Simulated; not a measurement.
# GaAs: convergence and level of theory in optics

Aim: to see which settings the spectrum of GaAs depends on, and what each costs.

Program: an electronic-structure code. Level of theory: DFT, PBE, plane-wave PAW, default files, scalar-relativistic, independent-particle optical response without local fields. Results are calculated unless marked as measured.

In doubt: masses and optical values from hybrid runs of this build are listed as unsure, which bears on optical spectra.

## 1. The starting structure

It takes space group F-43m (No. 216, cubic). Conventional cell: a = 5.654 Å, b = 5.654 Å, c = 5.654 Å, α = 90.00°, β = 90.00°, γ = 90.00°. Nearest to As lie 4 Ga at 2.45 Å. Nearest to Ga lie 4 As at 2.45 Å. Farther neighbours are not listed.

## 2. Spectrum

With the density converged, the vertical transitions are summed over the zone.

Input file input.yaml:

```yaml
crystal:
  lattice:
    - [0.0, 2.82685, 2.82685]
    - [2.82685, 0.0, 2.82685]
    - [2.82685, 2.82685, 0.0]
  atoms:
    - { symbol: As, position: [0.75, 0.75, 0.75] }
    - { symbol: Ga, position: [0.0, 0.0, 0.0] }
kpoints:
  mp_grid: { grid: [7, 7, 7] }
scf:
  occupations: { method: fixed }
hamiltonian:
  xc: pbe
  pseudopotentials: { kind: paw }
output:
  optics:
    e_range: [0, 20]
    de: 0.05
    sigma: 0.1
    nscf_kmesh: { grid: [10, 10, 10] }
    bands: { spectra_wanted_up_to: 20 }
```

Run with:

```console
$ dft run input.yaml --threads 4 --pin off --max-ram 8192MiB --backend cpu --events-out ev --progress --plain --runs-dir out
```

Numbers of over 12 decimals in the logs are rounded to 6 here.

The log of the run:

```text
[...]
Crystal: 2 atoms, lattice volume = 45.179 Å³
Basis set: ecut = 420 eV, 893 PW (Γ)
Bands: 18, of which v1, the nominal top of the filled ones, is band 14 counted from 1 (13 counted from 0)
[...]
Space group: F-43m (ITA 216), of the structure as read, at distance tolerance 3.6e-5 Å
k-points: 20 of 343 (time reversal used)
[...]
preconditioner: auto → none  [insulator: Δε(μ)=0.507 eV  Ē_g=15.484 eV  n_scr=14 (ndim 8)  ℏωp=23.4 eV  f_vac=0.086  ε∞_Penn≈3.3]
[...]
SCF 1 converged in 8 iterations: F = -8639.828238 eV  dr2 = 8.41e-12
[...]
SCF converged after 8 iterations
Free energy (F): -8639.828238 eV
[...]
Fermi energy:    8.186365 eV
[...]
(head of the table of spectra)
# eps_inf(xx yy zz) = 14.193111 14.193111 14.193111
# eps_inf_bands = all
# eps_inf_summed_bands(xx yy zz) = 14.136265 14.136265 14.136265
# eps_inf_completed(xx yy zz) = 14.193111 14.193111 14.193111
# k_sum = mesh_cells
# eps2_relative_error = 0.0030
# eps_inf_relative_error = 0.0037
# f_sum_n_eff(xx yy zz) = 10.369122 10.369122 10.369122 of n_electrons = 28.000000
# f_sum_n_eff_momentum_only(xx yy zz) = 8.968035 8.968035 8.968035
# n_bands = 38
# n_bands_set_by = photon_energy
# valid_up_to_ev = 31.140421
# evaluated_top_ev = 75.250000
# all_electron_strengths = true
# band_completion = completed
# lanczos_steps = 7
# wanted_up_to_ev = 20.000000
# change_inside_cells = 0.0001 (estimated)
```

Wall time 12 s (4 threads of Arm Neoverse V1, shared host); peak memory 0.7 GiB.

Numbers from this step:

* electronic dielectric constant ε∞, mean over x, y and z (by symmetry where fewer were run): 14.19
* absorption onset, first axis (α over 10⁴ cm⁻¹, or the direct gap if that lies higher): 0.6953 eV
* main peak of Im epsilon, first axis: 4.241 eV
* centre of weight of the strongest loss peak in the window: 15.76 eV
* photocurrent from vertical transitions in a film 500 nm thick on a perfect mirror (two passes), AM1.5G, no front reflection, all carriers collected: 58.83 mA/cm²
* least direct gap on the mesh: 0.5148 eV
* bands summed: 38
* spectra valid up to: 31.14 eV
* program's estimate of the k-sum error in Im epsilon: 0.3 %
* electrons in the f-sum: 10.37

The Im ε, any direction has structure finer than the step of the table below, so its rows give means over 0.5 eV, whole bins alone (the curve runs from 0 to 20 eV). Peaks (eV: height): 2.25: 17.2, 4.25: 38.5.

The Im ε, any direction by photon energy; means over each step:

photon energy (eV), Im ε, any direction and a bar:
```
      0.5        0.5 
      1.0        1.6 ##
      1.5        2.4 ###
      2.0        8.1 ##########
      2.5       14.8 ##################
      3.0       11.3 #############
      3.5       11.8 ##############
      4.0       25.0 ##############################
      4.5       22.1 ##########################
      5.0       11.7 ##############
      5.5       10.1 ############
      6.0        8.3 ##########
      6.5        5.4 ######
      7.0        3.9 ####
      7.5        2.9 ###
      8.0        2.4 ###
      8.5        2.3 ###
      9.0        1.9 ##
      9.5        1.5 ##
     10.0        1.2 #
     10.5        1.0 #
     11.0        0.9 #
     11.5        0.7 #
     12.0        0.6 
     12.5        0.5 
     13.0        0.4 
     13.5        0.4 
     14.0        0.4 
     14.5        0.3 
     15.0        0.3 
     15.5        0.3 
     16.0        0.2 
     16.5        0.2 
     17.0        0.3 
     17.5        0.2 
     18.0        0.2 
     18.5        0.2 
     19.0        0.3 
     19.5        0.2
```

## 3. Base functional on a coarse mesh, 7×7×7

To tell the functional's effect from that of the sum over k, the base functional is repeated as a sum at the points of a coarse mesh.

input.yaml, the sections that differ from step 2:

```yaml
kpoints:
  mp_grid: { grid: [5, 5, 5] }
scf:
  occupations: { method: fixed }
  n_extra_bands: 12
output:
  optics:
    e_range: [0, 15]
    de: 0.05
    sigma: 0.2
    nscf_kmesh: { grid: [7, 7, 7] }
    kdotp_interpolation: "off"
    bands: scf
# crystal, hamiltonian: as in step 2
```

The log of the run:

```text
[...]
Crystal: 2 atoms, lattice volume = 45.179 Å³
Basis set: ecut = 420 eV, 893 PW (Γ)
Bands: 26, of which v1, the nominal top of the filled ones, is band 14 counted from 1 (13 counted from 0)
[...]
k-points: 10 of 125 (time reversal used)
[...]
SCF 1 converged in 8 iterations: F = -8639.775801 eV  dr2 = 8.40e-12
[...]
SCF converged after 8 iterations
Free energy (F): -8639.775801 eV
[...]
Fermi energy:    8.202915 eV
[...]
(head of the table of spectra)
# eps_inf(xx yy zz) = 41.036774 41.036774 41.036774
# eps_inf_bands = summed_by_request
# eps_inf_summed_bands(xx yy zz) = 41.036774 41.036774 41.036774
# k_sum = mesh_points (output.optics.kdotp_interpolation: off)
# eps_inf_relative_error = 0.8971
# f_sum_n_eff(xx yy zz) = 9.581953 9.581953 9.581953 of n_electrons = 28.000000
# f_sum_n_eff_momentum_only(xx yy zz) = 8.974894 8.974894 8.974894
# n_bands = 26
# valid_up_to_ev = 18.111341
# evaluated_top_ev = 61.800000
# all_electron_strengths = true
```

Elapsed: 1.8 s, on 4 threads; peak memory 0.31 GiB.

Numbers from this step:

```
electronic dielectric constant ε∞, mean over x, y and z (by symmetry where fewer were run) : 41.04
least direct gap on the mesh                                                               : 0.5107 eV
bands summed                                                                               : 26
spectra valid up to                                                                        : 18.11 eV
electrons in the f-sum                                                                     : 9.582
```

The sum runs over mesh points 0.27 Å⁻¹ apart with no interpolation, so peaks are partly noise of the mesh and static values carry its error.

The runs together. Im ε against photon energy; read off at these points:

```
photon energy (eV)  base run  base functional on a coarse mesh, 7×7×7
              0.00         0                                        0
              0.50     0.289                                     51.1
              1.00      1.61                                    0.129
              1.50      2.33                                    0.222
              2.00      5.79                                     37.1
              2.10      10.9                                     41.4
              2.25      17.2                                     26.2
              2.50      14.7                                     2.22
              3.00      11.2                                     4.63
              3.50      10.7                                     17.2
              4.00      22.3                                     29.2
              4.25      38.5                                     30.9
              4.50      19.4                                     10.9
              5.00      12.0                                     6.94
              5.50      9.23                                     10.1
              5.70      12.3                                     10.8
              6.00      7.87                                     13.6
              6.50      5.41                                     5.29
              7.00      3.85                                     4.60
              7.50      2.89                                     1.94
              8.00      2.34                                     2.07
              8.50      2.37                                     1.33
              9.00      1.89                                     1.85
              9.50      1.47                                     3.01
             10.00      1.19                                     1.25
             10.50      1.04                                     1.17
             11.00     0.871                                    0.678
             11.50     0.680                                    0.358
             12.00     0.554                                    0.913
             12.50     0.480                                    0.439
             13.00     0.448                                    0.423
             13.50     0.407                                    0.426
             14.00     0.356                                    0.415
             14.50     0.300                                    0.295
             15.00     0.262                                    0.176
             15.50     0.267                                        -
             16.00     0.243                                        -
             16.50     0.235                                        -
             17.00     0.255                                        -
             17.50     0.229                                        -
             18.00     0.204                                        -
             18.50     0.183                                        -
             19.00     0.270                                        -
             19.50     0.209                                        -
             20.00     0.205                                        -
```

ε∞ goes from 14.2 to 41.0 and the least direct gap goes from 0.515 to 0.511 eV, in 15 % of the base run's time. The lines are 0.2 eV wide here and 0.1 eV there, which moves peaks by itself. This run lacks the estimate for the higher bands; the summed bands alone gave 14.1 in the other.

## 4. Hybrid HSE06

With a share of exact exchange the empty bands move up; the electron-hole attraction is still left out at this level.

This step: DFT, HSE06, plane-wave PAW, default files, scalar-relativistic, independent-particle optical response without local fields.

input.yaml, the sections that differ from step 3:

```yaml
hamiltonian:
  xc: hse06
  pseudopotentials: { kind: paw }
output:
  optics:
    e_range: [0, 15]
    de: 0.05
    sigma: 0.2
    nscf_kmesh: { grid: [8, 8, 8] }
    bands: scf
# crystal, kpoints, scf: as in step 3
```

The log of the run:

```text
[...]
Crystal: 2 atoms, lattice volume = 45.179 Å³
Basis set: ecut = 420 eV, 893 PW (Γ)
Bands: 26, of which v1, the nominal top of the filled ones, is band 14 counted from 1 (13 counted from 0)
[...]
k-points: 10 of 125 (time reversal used)
[...]
SCF 4 converged in 4 iterations: F = -8641.552538 eV  dr2 = 4.08e-13
[...]
Free energy (F): -8641.552538 eV
[...]
Fermi energy:    7.782182 eV
[...]
(head of the table of spectra)
# eps_inf(xx yy zz) = 11.038582 11.038582 11.038582
# eps_inf_bands = summed_by_request
# eps_inf_summed_bands(xx yy zz) = 11.038582 11.038582 11.038582
# k_sum = mesh_points (a hybrid's exchange is known at the k-points alone)
# f_sum_n_eff(xx yy zz) = 10.293872 10.293872 10.293872 of n_electrons = 28.000000
# f_sum_n_eff_momentum_only(xx yy zz) = 7.530930 7.530930 7.530930
# n_bands = 26
# valid_up_to_ev = 10.695197
# loss_band_truncation_warned_of = loss_summed_bands_xx loss_summed_bands_yy loss_summed_bands_zz
# evaluated_top_ev = 66.900000
# all_electron_strengths = true
```

Elapsed: 8.2 min, on 4 threads; peak memory 1.1 GiB; 32 min of CPU time.

Read-outs, printed or worked out from the files:

* electronic dielectric constant ε∞, mean over x, y and z (by symmetry where fewer were run): 11.04
* least direct gap on the mesh: 1.437 eV
* spectra valid up to: 10.70 eV
* electrons in the f-sum: 10.29

The sum runs over mesh points 0.24 Å⁻¹ apart with no interpolation, so peaks are partly noise of the mesh and static values carry its error.

The runs together. Table of Im ε by photon energy; read off at these points:

```
photon energy (eV)  yardstick  hybrid HSE06
              0.00          0             0
              0.50       51.1             0
              1.00      0.129        0.0465
              1.50      0.222          4.95
              2.00       37.1       0.00207
              2.10       41.4       0.00258
              2.50       2.22          4.12
              2.80       8.93          12.7
              3.00       4.63          19.4
              3.50       17.2          5.12
              4.00       29.2          11.3
              4.15       33.2          10.7
              4.50       10.9          21.3
              5.00       6.94          29.7
              5.50       10.1          7.65
              6.00       13.6          7.82
              6.50       5.29          15.4
              7.00       4.60          7.16
              7.50       1.94          4.44
              8.00       2.07          2.77
              8.50       1.33          2.79
              9.00       1.85          1.13
              9.50       3.01          2.99
             10.00       1.25          2.24
             10.50       1.17          2.33
             11.00      0.678             -
             11.50      0.358             -
             12.00      0.913             -
             12.50      0.439             -
             13.00      0.423             -
             13.50      0.426             -
             14.00      0.415             -
             14.50      0.295             -
             15.00      0.176             -
```

Against “base functional on a coarse mesh, 7×7×7”: ε∞ goes from 41.0 to 11.0 and the least direct gap goes from 0.511 to 1.44 eV, at 272 times that run's time.

## 5. Functional r2SCAN

Against step 2, at the same geometry, the functional and the cutoff change.

Total energies of two functionals don't compare. The cutoff isn't typed and follows the default for these files.

One rung up from the GGA: a meta-GGA.

This step: DFT, r2SCAN, plane-wave PAW, default files, scalar-relativistic, independent-particle optical response without local fields.

Input file input.yaml:

```yaml
crystal:
  lattice:
    - [0.0, 2.82685, 2.82685]
    - [2.82685, 0.0, 2.82685]
    - [2.82685, 2.82685, 0.0]
  atoms:
    - { symbol: As, position: [0.75, 0.75, 0.75] }
    - { symbol: Ga, position: [0.0, 0.0, 0.0] }
kpoints:
  mp_grid: { grid: [7, 7, 7] }
scf:
  occupations: { method: fixed }
hamiltonian:
  xc: r2scan
  pseudopotentials: { kind: paw }
output:
  optics:
    e_range: [0, 20]
    de: 0.05
    sigma: 0.1
    nscf_kmesh: { grid: [10, 10, 10] }
    bands: { spectra_wanted_up_to: 20 }
```

The log of the run:

```text
[...]
Crystal: 2 atoms, lattice volume = 45.179 Å³
Basis set: ecut = 500 eV, 1139 PW (Γ), exchange–correlation on 120×120×120 points (64 copies of the dense FFT grid, shifted against one another)
Bands: 18, of which v1, the nominal top of the filled ones, is band 14 counted from 1 (13 counted from 0)
[...]
k-points: 20 of 343 (time reversal used)
[...]
SCF 1 converged in 9 iterations: F = -8655.749192 eV  dr2 = 8.41e-13
[...]
SCF converged after 9 iterations
Free energy (F): -8655.749192 eV
[...]
Fermi energy:    7.939840 eV
[...]
(head of the table of spectra)
# eps_inf(xx yy zz) = 11.568049 11.568049 11.568049
# eps_inf_bands = all
# eps_inf_summed_bands(xx yy zz) = 11.512826 11.512826 11.512826
# eps_inf_completed(xx yy zz) = 11.568049 11.568049 11.568049
# k_sum = mesh_cells
# eps2_relative_error = 0.0027
# eps_inf_relative_error = 0.0037
# f_sum_n_eff(xx yy zz) = 10.850743 10.850743 10.850743 of n_electrons = 28.000000
# f_sum_n_eff_momentum_only(xx yy zz) = 8.499165 8.499165 8.499165
# n_bands = 38
# n_bands_set_by = photon_energy
# valid_up_to_ev = 32.742564
# evaluated_top_ev = 77.850000
# all_electron_strengths = true
# band_completion = completed
# lanczos_steps = 7
# wanted_up_to_ev = 20.000000
# change_inside_cells = 0.0001 (estimated)
```

It took 18 s on 4 threads; peak memory 0.83 GiB.

Numbers from this step:

| Quantity | Value |
| --- | --- |
| electronic dielectric constant ε∞, mean over x, y and z (by symmetry where fewer were run) | 11.57 |
| absorption onset, first axis (α over 10⁴ cm⁻¹, or the direct gap if that lies higher) | 1.131 eV |
| main peak of Im epsilon, first axis | 4.636 eV |
| centre of weight of the strongest loss peak in the window | 16.30 eV |
| photocurrent from vertical transitions in a film 500 nm thick on a perfect mirror (two passes), AM1.5G, no front reflection, all carriers collected | 41.97 mA/cm² |
| least direct gap on the mesh | 1.016 eV |
| bands summed | 38 |
| spectra valid up to | 32.74 eV |
| program's estimate of the k-sum error in Im epsilon | 0.27 % |
| electrons in the f-sum | 10.85 |

The Im ε has structure finer than the step of the table below, so its rows give means over 0.5 eV, whole bins alone (the curve runs from 0 to 20 eV). Peaks (eV: height): base run 2.25: 17.2, 4.25: 38.5; functional r2SCAN 2.65: 14.4, 4.65: 35.6.

The runs together. The Im ε by photon energy; means over each step:

```
photon energy (eV)  base run  functional r2SCAN
               0.5     0.450                  0
               1.0      1.59              0.313
               1.5      2.38               1.25
               2.0      8.12               2.13
               2.5      14.8               8.90
               3.0      11.3               12.1
               3.5      11.8               9.93
               4.0      25.0               13.2
               4.5      22.1               26.3
               5.0      11.7               16.6
               5.5      10.1               10.6
               6.0      8.31               10.1
               6.5      5.44               7.27
               7.0      3.88               5.06
               7.5      2.91               3.67
               8.0      2.35               2.81
               8.5      2.32               2.29
               9.0      1.92               2.25
               9.5      1.47               1.90
              10.0      1.21               1.46
              10.5      1.04               1.25
              11.0     0.872               1.05
              11.5     0.678              0.894
              12.0     0.554              0.714
              12.5     0.479              0.569
              13.0     0.446              0.503
              13.5     0.409              0.431
              14.0     0.356              0.423
              14.5     0.301              0.373
              15.0     0.267              0.319
              15.5     0.264              0.280
              16.0     0.242              0.265
              16.5     0.234              0.252
              17.0     0.257              0.236
              17.5     0.231              0.238
              18.0     0.199              0.253
              18.5     0.185              0.199
              19.0     0.251              0.198
              19.5     0.215              0.195
```

ε∞ goes from 14.2 to 11.6, the least direct gap goes from 0.515 to 1.02 eV, the onset goes from 0.695 to 1.13 eV and the main peak goes from 4.24 to 4.64 eV, at 1.5 times the base run's time.

(Continued in part 2 of 2.)

[Logs are printed without paths, hosts, clocks, repeated set-up lines and the standing remarks that a program may print on its own settings, such as how far it seeks lower states.]

[Hosts, paths, dates, database ids (printed as entryN), source tags and the programs' standing remarks are cut or masked in the printed files.]
